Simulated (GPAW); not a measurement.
## Li2Se (Fm-3m): G0W0 on several meshes in GPAW

Aim: the GW shift of Li2Se (Fm-3m) against the k mesh.

Program: GPAW 26.7.0. Level of theory: PBE and many-body steps on it, plane waves. Results are calculated unless marked as measured.

### Step 1. The starting structure

Symmetry: Fm-3m, No. 225, cubic system. Conventional cell: a = 6.005 Å, b = 6.005 Å, c = 6.005 Å, α = 90.00°, β = 90.00°, γ = 90.00°. Nearest to Li lie 4 Se at 2.60 Å. Nearest to Se lie 8 Li at 2.60 Å. Farther neighbours and most contacts between anions are not listed.

Coordinates:

```xyz
3
Lattice="0.0000 3.0025 3.0025 3.0025 0.0000 3.0025 3.0025 3.0025 0.0000" Properties=species:S:1:pos:R:3 pbc="T T T"
Li    1.5013    1.5013    1.5013
Li    4.5038    4.5038    4.5038
Se    0.0000    0.0000    0.0000
```

The cell and positions come from the Crystallography Open Database and are kept as given unless a step says otherwise.

### Step 2. Empty states on the mesh, 4×4×4 mesh, 495 bands

This step: GPAW 26.7.0; DFT, PBE, plane waves, PAW.

The sums over transitions need many empty states on a uniform mesh; this step solves for them.

Contents of run.py:

```python
import json
import numpy as np
from gpaw.mpi import world
from gpaw import GPAW

calc = GPAW('gs.gpw').fixed_density(kpts={'size': (4, 4, 4), 'gamma': True},
    parallel={'domain': 1, 'band': 1},
    txt='nscf.txt')
calc.diagonalize_full_hamiltonian(nbands=495)
calc.write('full.gpw', mode='all')
res = {}
kpts = calc.get_ibz_k_points()
res['kpts'] = kpts
res['eigenvalues'] = [calc.get_eigenvalues(kpt=k) for k in range(len(kpts))]
res['n_electrons'] = calc.get_number_of_electrons()

if world.rank == 0:
    with open('result.json', 'w') as f:
        json.dump(res, f, default=lambda x: x.tolist())
```

On the command line:

```bash
$ mpirun -n 4 gpaw python run.py
```

Numbers of over 12 decimals in the logs are rounded to 6 here.

The log of the run:

```text
Diagonalizing LCAO Hamiltonian
Converting LCAO to pw mode
convergence criteria:
- Maximum integral of absolute [eigenst]ate change: 4e-08 eV^2 / valence electron
maximum number of iterations: 100

SCF iterations
|iter     |     time |      energy | eigst |  dens |
|iter:   1|  |             | +0.69 |       |
|iter:   2|  |             | -1.61 |       |
|iter:   3|  |             | -3.78 |       |
|iter:   4|  |             | -5.39 |       |
|iter:   5|  |             | -7.05 |       |
|iter:   6|  |             | -7.69c|       |
SCF steps: 6
  __  _  _
 | _ |_)|_||  |
 |__||  | ||/\| - 26.7.0

Input parameters:
  mode=PW(ecut=600.0),
  convergence={'density': 1e-06, 'bands': -3},
  gpts=array([24, 24, 24]),
  kpts=MonkhorstPack(size=(4, 4, 4), gamma=True),
  maxiter=100,
  nbands=11,
  occupations=Occupations(name='fermi-dirac', width=0.001, fixmagmom=False),
  parallel={'domain': 1, 'band': 1},
  xc=XC(name='PBE')
Matrix size: 1812x1812
# Writing to full.gpw (mode='all')
  [... matrices ...]

timing:  # [seconds]
  Total: 11.180  # ━━━━━━━━━━━━━━━━━━━━━━━━━━━━━━━━━━━━━━━━━━━━━━━━━━━━━━━━━━
```

Wall time 14 s (4 MPI ranks of Arm Neoverse V2, shared host); peak memory 1.7 GiB.

Numbers from this step:

```
gap                                                           : 2.974 eV
k of the valence top                                          : 0, 0, 0
k of the conduction bottom                                    : 0.5, 0.5, 0
least direct gap                                              : 3.381 eV
k points computed                                             : 8
lowest point of the top converged band, above the valence top : 239.2311 eV
```

On this mesh the gap is 2.974 eV.

### Step 3. 4×4×4

Now the one-shot GW correction: screening in the RPA, then the self-energy of the levels asked for.

This step: G0W0 on PBE, plane waves, PAW.

Contents of run.py:

```python
import json
import numpy as np
from gpaw.mpi import world
from gpaw.response.g0w0 import G0W0

gw = G0W0('full.gpw',
    filename='gw',
    kpts=[0, 5],
    bands=(2, 6),
    ecut=75,
    nbands=79,
    integrate_gamma='WS',
    ppa=True)
gw.calculate()
res = {mode: {k: v for k, v in r.items() if k != 'sigma_eskwn'}
       for mode, r in gw.all_results.items()}

if world.rank == 0:
    with open('result.json', 'w') as f:
        json.dump(res, f, default=lambda x: x.tolist())
```

On the command line:

```bash
$ mpirun -n 4 gpaw python run.py
```

The log of the run:

```text
Using integrator: PointIntegrator
FrequencyGridDescriptor(from 0.000+0.000j to 0.000+27.211j eV, 2 points)
Nonperiodic BCs:  [False False False]
Using integrator: PointIntegrator
FrequencyGridDescriptor(from 0.000+0.000j to 0.000+27.211j eV, 2 points)
Nonperiodic BCs:  [False False False]
  ___  _ _ _
 |   || | | |
 | | || | | |
 |__ ||_____|
 |___|

BZ k-points: Symmetries present (total): 48

  [... matrices ...]
64 k-points: 4 x 4 x 4 Monkhorst-Pack grid + [1/8,1/8,1/8]
8 k-points in the irreducible part of the Brillouin zone
       k-points in crystal coordinates                weights
   0:     0.00000000    0.00000000    0.00000000          1/64
   1:     0.25000000    0.25000000    0.00000000          6/64
   2:     0.25000000    0.25000000    0.25000000          8/64
   3:     0.50000000    0.25000000   -0.25000000          6/64
   4:     0.50000000    0.25000000    0.25000000         12/64
   5:     0.50000000    0.50000000    0.00000000          3/64
   6:     0.50000000    0.50000000    0.25000000         24/64
   7:     0.50000000    0.50000000    0.50000000          4/64

Distributing spins, k-points and bands (1 x 2 x 4) over 4 processes
Number of blocks: 1

Quasi particle states:
k-points (IBZ indices): [0, 5]
Band range: (2, 6)
  [... matrices ...]
Computational parameters:
Plane wave cut-off: 75 eV
Number of bands: 79
Coulomb cutoff: None
Broadening: 0.1 eV

fxc modes: GW
Kernel: RPA
Using Godby-Needs plasmon-pole approximation:
  Fitting energy: i*E0, E0 = 1.000 Hartree
Summing all q:

Calculating screened Coulomb potential
No Coulomb truncation
FrequencyGridDescriptor(from 0.000+0.000j to 0.000+27.211j eV, 2 points)
Removing empty qpoint cache files...

Calculating chi0 body with:
    Ground state adapter containing:
    Number of spins: 1
    Number of kpoints: 64
    Number of irreducible kpoints: 8
    Number of completely occupied states: 4
    Number of partially occupied states: 4
    Occupied states memory: 0.84375 M / cpu

    Linear response parametrization:
    q_c: [0.0, 0.0, 0.0]
    Number of frequency points: 2
    Planewave cutoff: 75.0
    Number of bands: 79
    Number of planewaves: 65
    Broadening (eta): 1e-06
    comm.size: 4
    kncomm.size: 4
    blockcomm.size: 1

    Memory estimate of potentially large arrays:
        chi0_wGG: 0.128937 M / cpu
Integrating chi0 body.

Symmetries of q_c:
    Direct symmetries (Uq -> q): 48
    Indirect symmetries (TUq -> q): 0
In total 48 allowed symmetries.

  [... matrices ...]
8 groups of equivalent kpoints. 87.5% reduction.

Integral kind: response function
Integrating chi0 head and wings.

Symmetries of q_c:
    Direct symmetries (Uq -> q): 48
    Indirect symmetries (TUq -> q): 0
In total 48 allowed symmetries.

  [... matrices ...]
8 groups of equivalent kpoints. 87.5% reduction.

Integral kind: response function wings

Calculating chi0 body with:
    Ground state adapter containing:
    Number of spins: 1
    Number of kpoints: 64
    Number of irreducible kpoints: 8
    Number of completely occupied states: 4
    Number of partially occupied states: 4
    Occupied states memory: 0.84375 M / cpu

    Linear response parametrization:
[... the further q-points ...]

Results:
f:      Occupation numbers
eps:     KS-eigenvalues [eV]
vxc:     KS vxc [eV]
exx:     Exact exchange [eV]
sigma:   Self-energies [eV]
dsigma:  Self-energy derivatives
Z:       Renormalization factors
qp:      QP-energies [eV]

k-point 0 (0): (0.000, 0.000, 0.000)                GW
band       f     eps     vxc     exx   sigma  dsigma       Z      qp
                                                                   GW
   2   1.000   1.696 -14.411 -17.208   1.670  -0.258   0.795   0.800
   3   1.000   1.696 -14.411 -17.208   1.670  -0.258   0.795   0.800
   4   0.000   5.077  -9.743  -5.864  -3.245  -0.218   0.821   5.597
   5   0.000   7.321  -8.438  -4.103  -3.458  -0.223   0.818   8.037

k-point 1 (5): (0.500, 0.500, 0.000)                GW
band       f     eps     vxc     exx   sigma  dsigma       Z      qp
                                                                   GW
   2   1.000   0.257 -12.630 -15.961   1.939  -0.265   0.791  -0.843
   3   1.000   0.257 -12.630 -15.961   1.939  -0.265   0.791  -0.843
   4   0.000   4.670  -7.367  -3.856  -3.088  -0.210   0.827   5.020
   5   0.000   7.876  -9.370  -5.079  -3.544  -0.237   0.809   8.480
```

It took 12 s on 4 MPI ranks; peak memory 1 GiB; 50 s of CPU time.

This step gave:

```yaml
g0w0_gap_on_the_points_computed: 4.220 eV
least_direct_g0w0_gap_on_the_computed_points: 4.797 eV
z_at_the_valence_top: 0.7952
z_at_the_conduction_bottom: 0.8266
starting_gap_on_the_mesh: 2.974 eV
k_of_the_valence_top: 0, 0, 0
k_of_the_conduction_bottom: 0.5, 0.5, 0
```

The gap on the mesh goes from 2.97 eV to 4.22 eV, a correction of +1.25 eV.

### Step 4. Empty states on the mesh, 6×6×6 mesh, 89 bands

This step: DFT, PBE, plane waves, PAW.

Contents of run.py:

```python
import json
import numpy as np
from gpaw.mpi import world
from gpaw import GPAW

calc = GPAW('gs.gpw').fixed_density(kpts={'size': (6, 6, 6), 'gamma': True},
    nbands=103,
    convergence={'bands': 89},
    txt='nscf.txt')
calc.write('full.gpw', mode='all')
res = {}
kpts = calc.get_ibz_k_points()
res['kpts'] = kpts
res['eigenvalues'] = [calc.get_eigenvalues(kpt=k) for k in range(len(kpts))]
res['n_electrons'] = calc.get_number_of_electrons()

if world.rank == 0:
    with open('result.json', 'w') as f:
        json.dump(res, f, default=lambda x: x.tolist())
```

On the command line:

```bash
$ mpirun -n 4 gpaw python run.py
```

The log of the run:

```text
Diagonalizing LCAO Hamiltonian
Converting LCAO to pw mode
convergence criteria:
- Maximum integral of absolute [eigenst]ate change: 4e-08 eV^2 / valence electron
maximum number of iterations: 100

SCF iterations
|iter     |     time |      energy | eigst |  dens |
|iter:   1|  |             | +4.65 |       |
|iter:   2|  |             | +3.43 |       |
|iter:   3|  |             | +2.35 |       |
[...]
|iter:  14|  |             | -6.98 |       |
|iter:  15|  |             | -7.35 |       |
|iter:  16|  |             | -7.77c|       |
SCF steps: 16
  __  _  _
 | _ |_)|_||  |
 |__||  | ||/\| - 26.7.0

Input parameters:
  mode=PW(ecut=600.0),
  convergence={'bands': 89},
  gpts=array([24, 24, 24]),
  kpts=MonkhorstPack(size=(6, 6, 6), gamma=True),
  maxiter=100,
  nbands=103,
  occupations=Occupations(name='fermi-dirac', width=0.001, fixmagmom=False),
  parallel={},
  xc=XC(name='PBE')
# Writing to full.gpw (mode='all')
  [... matrices ...]

timing:  # [seconds]
  Total: 0.034  # ━━━━━━━━━━━━━━━━━━━━━━━━━━━━━━━━━━━━━━━━━━━━━━━━━━━━━━━━━━━
```

Wall time 19 s (4 MPI ranks); peak memory 0.73 GiB; 76 s of CPU time.

This step gave:

```yaml
gap: 2.974 eV
k_of_the_valence_top: 0, 0, 0
k_of_the_conduction_bottom: 0.5, 0.5, 0
least_direct_gap: 3.381 eV
k_points_computed: 16
lowest_point_of_the_top_converged_band_above_the_valence_top: 69.4091 eV
```

On this mesh the gap is 2.974 eV.

### Step 5. 6×6×6

This step: G0W0 on PBE, plane waves, PAW.

Contents of run.py:

```python
import json
import numpy as np
from gpaw.mpi import world
from gpaw.response.g0w0 import G0W0

gw = G0W0('full.gpw',
    filename='gw',
    kpts=[0, 12],
    bands=(2, 6),
    ecut=75,
    nbands=79,
    integrate_gamma='WS',
    ppa=True)
gw.calculate()
res = {mode: {k: v for k, v in r.items() if k != 'sigma_eskwn'}
       for mode, r in gw.all_results.items()}

if world.rank == 0:
    with open('result.json', 'w') as f:
        json.dump(res, f, default=lambda x: x.tolist())
```

On the command line:

```bash
$ mpirun -n 4 gpaw python run.py
```

The log of the run:

```text
Using integrator: PointIntegrator
FrequencyGridDescriptor(from 0.000+0.000j to 0.000+27.211j eV, 2 points)
Nonperiodic BCs:  [False False False]
Using integrator: PointIntegrator
FrequencyGridDescriptor(from 0.000+0.000j to 0.000+27.211j eV, 2 points)
Nonperiodic BCs:  [False False False]
  ___  _ _ _
 |   || | | |
 | | || | | |
 |__ ||_____|
 |___|

BZ k-points: Symmetries present (total): 48

  [... matrices ...]
216 k-points: 6 x 6 x 6 Monkhorst-Pack grid + [1/12,1/12,1/12]
16 k-points in the irreducible part of the Brillouin zone
       k-points in crystal coordinates                weights
   0:     0.00000000    0.00000000    0.00000000          1/216
   1:     0.16666667    0.16666667    0.00000000          6/216
   2:     0.16666667    0.16666667    0.16666667          8/216
[...]
9:     0.50000000    0.33333333   -0.16666667         12/216
          ...
  15:     0.50000000    0.50000000    0.50000000          4/216

Distributing spins, k-points and bands (1 x 2 x 4) over 4 processes
Number of blocks: 1

Quasi particle states:
k-points (IBZ indices): [0, 12]
Band range: (2, 6)
  [... matrices ...]
Computational parameters:
Plane wave cut-off: 75 eV
Number of bands: 79
Coulomb cutoff: None
Broadening: 0.1 eV

fxc modes: GW
Kernel: RPA
Using Godby-Needs plasmon-pole approximation:
  Fitting energy: i*E0, E0 = 1.000 Hartree
Summing all q:

Calculating screened Coulomb potential
No Coulomb truncation
FrequencyGridDescriptor(from 0.000+0.000j to 0.000+27.211j eV, 2 points)
Removing empty qpoint cache files...

Calculating chi0 body with:
    Ground state adapter containing:
    Number of spins: 1
    Number of kpoints: 216
    Number of irreducible kpoints: 16
    Number of completely occupied states: 4
[...]
q_c: [1.3877787807814457e-17, 1.3877787807814457e-17, 1.3877787807814457e-17]
    Number of frequency points: 2
    Planewave cutoff: 75.0
    Number of bands: 79
    Number of planewaves: 65
    Broadening (eta): 1e-06
    comm.size: 4
    kncomm.size: 4
    blockcomm.size: 1

    Memory estimate of potentially large arrays:
        chi0_wGG: 0.128937 M / cpu
Integrating chi0 body.

Symmetries of q_c:
    Direct symmetries (Uq -> q): 48
    Indirect symmetries (TUq -> q): 0
In total 48 allowed symmetries.

  [... matrices ...]
16 groups of equivalent kpoints. 92.592593% reduction.

Integral kind: response function
Integrating chi0 head and wings.

Symmetries of q_c:
    Direct symmetries (Uq -> q): 48
    Indirect symmetries (TUq -> q): 0
In total 48 allowed symmetries.

  [... matrices ...]
16 groups of equivalent kpoints. 92.592593% reduction.

Integral kind: response function wings

Calculating chi0 body with:
    Ground state adapter containing:
    Number of spins: 1
    Number of kpoints: 216
    Number of irreducible kpoints: 16
    Number of completely occupied states: 4
    Number of partially occupied states: 4
[... the further q-points ...]

Results:
f:      Occupation numbers
eps:     KS-eigenvalues [eV]
vxc:     KS vxc [eV]
exx:     Exact exchange [eV]
sigma:   Self-energies [eV]
dsigma:  Self-energy derivatives
Z:       Renormalization factors
qp:      QP-energies [eV]

k-point 0 (0): (0.000, 0.000, 0.000)                GW
band       f     eps     vxc     exx   sigma  dsigma       Z      qp
                                                                   GW
   2   1.000   1.696 -14.411 -17.158   1.628  -0.257   0.795   0.806
   3   1.000   1.696 -14.411 -17.158   1.628  -0.257   0.795   0.806
   4   0.000   5.077  -9.743  -5.931  -3.189  -0.216   0.822   5.589
[...]
k-point 1 (12): (0.500, 0.500, 0.000)                GW
band       f     eps     vxc     exx   sigma  dsigma       Z      qp
                                                                   GW
[...]
4   0.000   4.670  -7.367  -3.885  -3.059  -0.209   0.827   5.021
   5   0.000   7.876  -9.370  -5.093  -3.530  -0.227   0.815   8.485
```

Run time: 47 s. Hardware: 4 MPI ranks; peak memory 1.1 GiB; 3.1 min of CPU time.

This step gave:

- G0W0 gap on the points computed: 4.214 eV
- least direct G0W0 gap on the computed points: 4.783 eV
- Z at the valence top: 0.7954
- Z at the conduction bottom: 0.8273
- starting gap on the mesh: 2.974 eV
- k of the valence top: 0, 0, 0
- k of the conduction bottom: 0.5, 0.5, 0

Against G0W0 in GPAW (4×4×4 mesh, 79 bands, screening to 75 eV, Godby-Needs plasmon pole), the gap moves by −0.006 eV.

### Step 6. The runs together

Times are wall times on 4 MPI ranks of Arm Neoverse V2, shared host, good to a factor of about two.

```csv
run,mesh,bands,screening cutoff (eV),DFT gap (eV),gap on the mesh (eV),direct (eV),time
4×4×4,4×4×4,79,75,2.974,4.220,4.797,12 s
6×6×6,6×6×6,79,75,2.974,4.214,4.783,47 s
```

### Step 7. Results

| Item | Value |
| --- | --- |
| 4×4×4 | 4.220 eV |
| 6×6×6 | 4.214 eV |
| known limits | not at the basis limit; no spin-orbit coupling; coarse k mesh |

In words: 6×6×6: −0.006 eV against 4×4×4. Bands and cutoff are finite, so the gap is not at the basis limit. The miss can reach some tenths of an eV and take either sign; the mesh is an error of its own. These stock PAW sets were not made for GW; the filled d or f shell of Se lies in the frozen core, which bears on start and correction. In the G0W0 runs levels were corrected at 2 k points alone, so a gap called «on the mesh» is the least over those, and an edge elsewhere would be missed. The 4×4×4 mesh is coarse for this cell, which bears on the long-range parts of exchange and screening. The many-body steps are scalar-relativistic: spin-orbit coupling is not in them.

[Paths, hosts, dates, memory and timing lines, banners, echoed tables and standing remarks are left out of the program output.]

[Logs are printed without paths, hosts, clocks, repeated set-up lines and the standing remarks that a program may print on its own settings, such as how far it seeks lower states.]

[Runs of the session that timed out or met a known fault of the program may be left out.]

[Hosts, paths, dates, database ids (printed as entryN), source tags and the programs' standing remarks are cut or masked in the printed files.]
